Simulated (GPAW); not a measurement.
**Energy-loss spectra of Mo at finite momentum**

Wanted: the plasmon energy of Mo and how it moves with q.

Method: DFT, PBE, plane-wave PAW (GPAW data sets), scalar-relativistic, RPA, finite momentum transfer, in GPAW 26.7.0.

### Step 1. The structure

Symmetry: Im-3m, No. 229, cubic system. The conventional cell has a = 3.147 Å, b = 3.147 Å, c = 3.147 Å, α = 90.00°, β = 90.00°, γ = 90.00°. Mo has 8 Mo at 2.73 Å nearest.

Coordinates:

```cif
data_structure
_symmetry_space_group_name_H-M 'Im-3m'
_symmetry_Int_Tables_number 229
_cell_length_a 3.1468
_cell_length_b 3.1468
_cell_length_c 3.1468
_cell_angle_alpha 90.000
_cell_angle_beta 90.000
_cell_angle_gamma 90.000
_cell_volume 31.16
loop_
_atom_site_label
_atom_site_type_symbol
_atom_site_symmetry_multiplicity
_atom_site_Wyckoff_symbol
_atom_site_fract_x
_atom_site_fract_y
_atom_site_fract_z
_atom_site_occupancy
Mo1 Mo 2 a 0.00000 0.00000 0.00000 1
```

### Step 2. Ground state

First the ground state: is it a metal or has it a gap?

This step: DFT, PBE, plane-wave PAW (GPAW data sets), scalar-relativistic, ground state (GPAW 26.7.0).

Input file gs.py:

```python
from ase import Atoms
from ase.dft.bandgap import bandgap
from gpaw import GPAW, PW, FermiDirac

atoms = Atoms(['Mo'],
              cell=[[-1.573415000000, 1.573415000000, 1.573415000000],
                    [1.573415000000, -1.573415000000, 1.573415000000],
                    [1.573415000000, 1.573415000000, -1.573415000000]],
              scaled_positions=[[0.000000000000, 0.000000000000, 0.000000000000]],
              pbc=[True, True, True])
atoms.calc = GPAW(mode=PW(500), xc='PBE', kpts={'size': (12, 12, 12), 'gamma': True},
                  occupations=FermiDirac(0.05), maxiter=150, txt='gs.txt')
print('energy (eV)', atoms.get_potential_energy())
print('Fermi level (eV)', atoms.calc.get_fermi_level())
print('valence electrons', atoms.calc.get_number_of_electrons())
print('gap (eV)', bandgap(atoms.calc, output=None)[0])
print('direct gap (eV)', bandgap(atoms.calc, direct=True, output=None)[0])
atoms.calc.write('gs.gpw')
```

Launch:

```sh
$ OMP_NUM_THREADS=1 python gs.py
```

Numbers of over 12 decimals in the logs are rounded to 6 here.

Output:

```text
__  _  _
 | _ |_)|_||  |
 |__||  | ||/\| - 26.7.0

Versions:
  Python: 3.12.14
  ASE:    3.29.0
  Numpy:  2.5.5
  Scipy:  1.18.1
  Libxc:  7.0.0

Input parameters:
  mode=PW(ecut=500.0),
  kpts=MonkhorstPack(size=(12, 12, 12), gamma=True),
  maxiter=150,
  occupations=Occupations(name='fermi-dirac', width=0.05, fixmagmom=False),
  xc=XC(name='PBE')

Diagonalizing LCAO Hamiltonian
Converting LCAO to pw mode

       Mo

[...]
| band index |      eig [eV] | occ [0-2] |
|          0 |       -47.746 |     2.000 |
|          1 |       -21.050 |     2.000 |
|          2 |       -21.050 |     2.000 |
[...]
|         11 |        39.789 |     0.000 |
|         12 |        39.789 |     0.000 |

No gap
No difference between direct/indirect transitions

--- standard output ---
energy (eV) -11.272317
Fermi level (eV) 13.528611
valence electrons 14.0
gap (eV) 0.0
direct gap (eV) 0.0
[key lines of the parts left out:]
Converged in 8 steps
Free energy:     -11.273539
dipole moment: (-5.886504, -5.886504, -5.886504)  # |e|*Ang
```

Run time: 6.5 s. Hardware: 1 thread of Arm Neoverse V2, shared host; peak memory 0.13 GiB.

This step gave:

- energy: -11.27 eV
- Fermi energy: 13.53 eV
- electrons: 14

There are states at the Fermi level within the smearing, so the occupations stay smeared.

### Step 3. Bands for the response

At the fixed density, many empty bands are solved on the mesh of the response, since the spectrum sums over them.

This step: DFT, PBE, plane-wave PAW (GPAW data sets), scalar-relativistic, bands at fixed density (GPAW 26.7.0).

Input file nscf.py:

```python
from ase.dft.bandgap import bandgap
from gpaw import GPAW, FermiDirac

calc = GPAW('gs.gpw').fixed_density(kpts={'size': (21, 21, 21), 'gamma': True}, nbands=29, convergence={'bands': 23},
                                    occupations=FermiDirac(0.05), txt='nscf.txt')
print('gap (eV)', bandgap(calc, output=None)[0])
print('direct gap (eV)', bandgap(calc, direct=True, output=None)[0])
print('top band over the Fermi level (eV)', min(calc.get_eigenvalues(kpt=k)[22] for k in range(len(calc.get_ibz_k_points()))) - calc.get_fermi_level())
calc.write('full.gpw', mode='all')
```

Launch:

```sh
$ OMP_NUM_THREADS=1 python nscf.py
```

Output:

```text
Diagonalizing LCAO Hamiltonian
Converting LCAO to pw mode
convergence criteria:
- Maximum integral of absolute [eigenst]ate change: 4e-08 eV^2 / valence electron
maximum number of iterations: 150

SCF iterations
|iter     |      energy | eigst |  dens |
|iter:   1||             | +3.21 |       |
|iter:   2||             | +1.09 |       |
|iter:   3||             | -1.25 |       |
|iter:   4||             | -3.04 |       |
|iter:   5||             | -5.09 |       |
|iter:   6||             | -6.55 |       |
|iter:   7||             | -7.86c|       |
SCF steps: 7
  __  _  _
 | _ |_)|_||  |
 |__||  | ||/\| - 26.7.0

Versions:
  Python: 3.12.14
  ASE:    3.29.0
  Numpy:  2.5.5
  Scipy:  1.18.1
  Libxc:  7.0.0

Input parameters:
  mode=PW(ecut=500.0),
  convergence={'bands': 23},
  gpts=array([15, 15, 15]),
  kpts=MonkhorstPack(size=(21, 21, 21), gamma=True),
  maxiter=150,
  nbands=29,
  occupations=Occupations(name='fermi-dirac', width=0.05, fixmagmom=False),
  parallel={},
  xc=XC(name='PBE')

--- standard output ---
gap (eV) 0.0
direct gap (eV) 0.0
top band over the Fermi level (eV) 42.432102
```

The job ended after 37 s (1 thread; peak memory 0.2 GiB).

### Step 4. Loss at finite momentum

The inverse dielectric function at finite momentum is what electrons and inelastic X-rays measure.

This step: DFT, PBE, plane-wave PAW (GPAW data sets), scalar-relativistic, RPA, finite momentum transfer (GPAW 26.7.0).

Input file eels.py:

```python
import numpy as np
from gpaw.response.df import DielectricFunction

df = DielectricFunction('full.gpw', frequencies={'type': 'nonlinear', 'domega0': 0.03, 'omega2': 8},
                        ecut=60,
                        eta=0.2,
                        nbands=23,
                        txt='df.txt')
for i, q_c in enumerate([[0.0476190476, 0.0000000000, 0.0000000000], [0.0952380952, 0.0000000000, 0.0000000000], [0.1428571429, 0.0000000000, 0.0000000000], [0.1904761905, 0.0000000000, 0.0000000000], [0.2380952381, 0.0000000000, 0.0000000000], [0.3333333333, 0.0000000000, 0.0000000000], [0.3809523810, 0.0000000000, 0.0000000000]]):
    df.get_eels_spectrum(xc='RPA', q_c=np.array(q_c), filename=f'eels_{i}.csv')
```

Launch:

```sh
$ OMP_NUM_THREADS=1 python eels.py
```

Output:

```text
Using integrator: PointIntegrator
NonLinearFrequencyDescriptor(from 0.000 to 113.258 eV, 551 points)
Nonperiodic BCs:  [False False False]
Using integrator: PointIntegrator
NonLinearFrequencyDescriptor(from 0.000 to 113.258 eV, 551 points)
Nonperiodic BCs:  [False False False]
Using integrator: PointIntegrator

Calculating chi0 body with:
    Ground state adapter containing:
    Number of spins: 1
    Number of kpoints: 9261
    Number of irreducible kpoints: 286
    Number of completely occupied states: 6
    Number of partially occupied states: 9

    Linear response parametrization:
    q_c: [0.0476190476, 0.0, 0.0]
    Number of frequency points: 551
    Planewave cutoff: 60.0
    Number of bands: 23
    Number of planewaves: 15
    Broadening (eta): 0.2

Integrating chi0 body.

Symmetries of q_c:
    Direct symmetries (Uq -> q): 4
    Indirect symmetries (TUq -> q): 0
In total 4 allowed symmetries.

2541 groups of equivalent kpoints. 72.562358% reduction.

Integral kind: spectral function
```

The job ended after 3 min (1 thread; peak memory 0.19 GiB).

Read-outs, printed or worked out from the files:

| Property | Result |
| --- | --- |
| centre of weight of the strongest loss peak in the window | 24.77 eV |

The loss function −Im 1/ε(q,E) has structure finer than the step of the table below, so its rows give means over 2 eV, whole bins alone (the curve runs from 0 to 36 eV). Peaks (eV: height): q = 0.13 Å⁻¹ 10.9: 0.909, 24.5: 3.77; q = 0.27 Å⁻¹ 10.9: 0.844, 25.0: 3.26; q = 0.40 Å⁻¹ 11.1: 0.807, 24.0: 2.74; q = 0.54 Å⁻¹ 11.3: 0.755, 23.9: 2.60; q = 0.67 Å⁻¹ 11.5: 0.713, 23.9: 2.32.

The momentum lies along (0.00, 0.71, 0.71); sum at mesh points, not converged in k. Table of loss function −Im 1/ε(q,E) by energy loss; means over each step:

```csv
energy loss (eV),q = 0.13 Å⁻¹,q = 0.27 Å⁻¹,q = 0.40 Å⁻¹,q = 0.54 Å⁻¹,q = 0.67 Å⁻¹,q = 0.94 Å⁻¹,q = 1.08 Å⁻¹
2,0.0276,0.0226,0.0199,0.0202,0.0213,0.0253,0.0285
4,0.0380,0.0392,0.0403,0.0409,0.0450,0.0574,0.0623
6,0.0500,0.0507,0.0528,0.0585,0.0656,0.0815,0.0906
8,0.0883,0.0935,0.0999,0.106,0.113,0.139,0.149
10,0.436,0.421,0.401,0.385,0.374,0.346,0.333
12,0.432,0.461,0.502,0.538,0.557,0.491,0.431
14,0.433,0.413,0.375,0.327,0.283,0.272,0.270
16,0.453,0.431,0.406,0.378,0.345,0.283,0.276
18,0.365,0.378,0.397,0.418,0.434,0.424,0.387
20,0.719,0.733,0.731,0.714,0.679,0.636,0.641
22,1.33,1.28,1.22,1.16,1.11,0.987,0.901
24,2.88,2.69,2.52,2.37,2.14,1.59,1.32
26,2.36,2.38,2.22,1.95,1.73,1.35,1.16
28,1.00,1.06,1.15,1.25,1.27,1.17,1.08
30,0.409,0.436,0.493,0.567,0.649,0.733,0.746
32,0.296,0.304,0.319,0.350,0.403,0.533,0.572
34,0.152,0.156,0.166,0.182,0.208,0.294,0.350
```

### Step 5. Loss with ALDA

ALDA on top of RPA lets exchange and correlation respond too.

This step: DFT, PBE, plane-wave PAW (GPAW data sets), scalar-relativistic, linear-response TDDFT with the ALDA kernel, finite momentum transfer (GPAW 26.7.0).

eels.py: that of step 4 with these lines changed.

```diff
@@ -9,2 +9,2 @@
 for i, q_c in enumerate([[0.0476190476, 0.0000000000, 0.0000000000], [0.0952380952, 0.0000000000, 0.0000000000], [0.1428571429, 0.0000000000, 0.0000000000], [0.1904761905, 0.0000000000, 0.0000000000], [0.2380952381, 0.0000000000, 0.0000000000], [0.3333333333, 0.0000000000, 0.0000000000], [0.3809523810, 0.0000000000, 0.0000000000]]):
-    df.get_eels_spectrum(xc='RPA', q_c=np.array(q_c), filename=f'eels_{i}.csv')
+    df.get_eels_spectrum(xc='ALDA', q_c=np.array(q_c), filename=f'eels_{i}.csv')
```

Launch:

```sh
$ OMP_NUM_THREADS=1 python eels.py
```

Output:

```text
Using integrator: PointIntegrator
NonLinearFrequencyDescriptor(from 0.000 to 113.258 eV, 551 points)
Nonperiodic BCs:  [False False False]
Using integrator: PointIntegrator
NonLinearFrequencyDescriptor(from 0.000 to 113.258 eV, 551 points)
Nonperiodic BCs:  [False False False]
Using integrator: PointIntegrator

Calculating chi0 body with:
    Ground state adapter containing:
    Number of spins: 1
    Number of kpoints: 9261
    Number of irreducible kpoints: 286
    Number of completely occupied states: 6
    Number of partially occupied states: 9

    Linear response parametrization:
    q_c: [0.0476190476, 0.0, 0.0]
    Number of frequency points: 551
    Planewave cutoff: 60.0
    Number of bands: 23
    Number of planewaves: 15
    Broadening (eta): 0.2

Integrating chi0 body.

Symmetries of q_c:
    Direct symmetries (Uq -> q): 4
    Indirect symmetries (TUq -> q): 0
In total 4 allowed symmetries.

2541 groups of equivalent kpoints. 72.562358% reduction.

Integral kind: spectral function
```

Elapsed: 3 min, on 1 thread; peak memory 0.31 GiB.

This step gave:

| Quantity | Value |
| --- | --- |
| centre of weight of the strongest loss peak in the window | 24.63 eV |

The loss function −Im 1/ε(q,E) has structure finer than the step of the table below, so its rows give means over 2 eV, whole bins alone (the curve runs from 0 to 36 eV). Peaks (eV: height): q = 0.13 Å⁻¹ 10.9: 0.912, 24.5: 3.62; q = 0.27 Å⁻¹ 10.9: 0.853, 24.8: 3.08; q = 0.40 Å⁻¹ 11.0: 0.820, 23.9: 2.68; q = 0.54 Å⁻¹ 11.3: 0.774, 23.9: 2.59; q = 0.67 Å⁻¹ 11.4: 0.738, 23.9: 2.35.

The momentum lies along (0.00, 0.71, 0.71); sum at mesh points, not converged in k. Table of loss function −Im 1/ε(q,E) by energy loss; means over each step:

```csv
energy loss (eV),q = 0.13 Å⁻¹,q = 0.27 Å⁻¹,q = 0.40 Å⁻¹,q = 0.54 Å⁻¹,q = 0.67 Å⁻¹,q = 0.94 Å⁻¹,q = 1.08 Å⁻¹
2,0.0276,0.0228,0.0202,0.0207,0.0220,0.0267,0.0304
4,0.0377,0.0392,0.0406,0.0416,0.0463,0.0606,0.0670
6,0.0499,0.0507,0.0530,0.0591,0.0671,0.0864,0.0985
8,0.0884,0.0940,0.101,0.109,0.118,0.151,0.165
10,0.442,0.429,0.414,0.403,0.397,0.379,0.371
12,0.434,0.464,0.507,0.546,0.570,0.513,0.456
14,0.442,0.422,0.384,0.336,0.291,0.285,0.288
16,0.448,0.427,0.407,0.383,0.356,0.303,0.300
18,0.360,0.376,0.398,0.424,0.450,0.460,0.433
20,0.731,0.749,0.754,0.743,0.717,0.692,0.709
22,1.36,1.32,1.28,1.24,1.21,1.10,1.01
24,2.84,2.65,2.49,2.35,2.15,1.64,1.39
26,2.14,2.17,2.05,1.82,1.62,1.29,1.13
28,0.919,0.961,1.04,1.12,1.14,1.08,1.01
30,0.376,0.396,0.442,0.501,0.568,0.646,0.665
32,0.273,0.279,0.288,0.311,0.353,0.461,0.500
34,0.140,0.143,0.150,0.163,0.182,0.251,0.297
```

The centre of weight of the strongest loss peak goes from 24.8 to 24.6 eV, at about the same cost with the bands' step included (this step alone took 3 min, against 3 min).

### Step 6. Results

```yaml
centre_of_weight_of_the_strongest_loss_peak_in_the_window: 24.8 eV
centre_of_weight_of_the_strongest_loss_peak_in_the_window: 24.6 eV
```

In words: The centre of weight of the loss peak changes by under 1 % in “loss with ALDA”. At q = 0.13 Å⁻¹ the loss function has distinct maxima near 10.9 eV, 15.1 eV and 24.6 eV. Loss at finite momentum: the centre of weight of the main loss peak, taken over the points above half height, moves from 24.8 eV at q = 0.13 Å⁻¹ to 24.9 eV at 0.67 Å⁻¹. Loss with ALDA: the centre of weight of the main loss peak, taken over the points above half height, moves from 24.6 eV at q = 0.13 Å⁻¹ to 24.7 eV at 0.94 Å⁻¹. Heights and fine structure depend on the k-mesh and the broadening typed. The window ends at 36 eV, and stronger loss can lie above it. 

[Machine, clock and banner lines and Python warnings are left out of the logs.]

[Logs are printed without paths, hosts, clocks, repeated set-up lines and the standing remarks that a program may print on its own settings, such as how far it seeks lower states.]

[Hosts, paths, dates, database ids (printed as entryN), source tags and the programs' standing remarks are cut or masked in the printed files.]
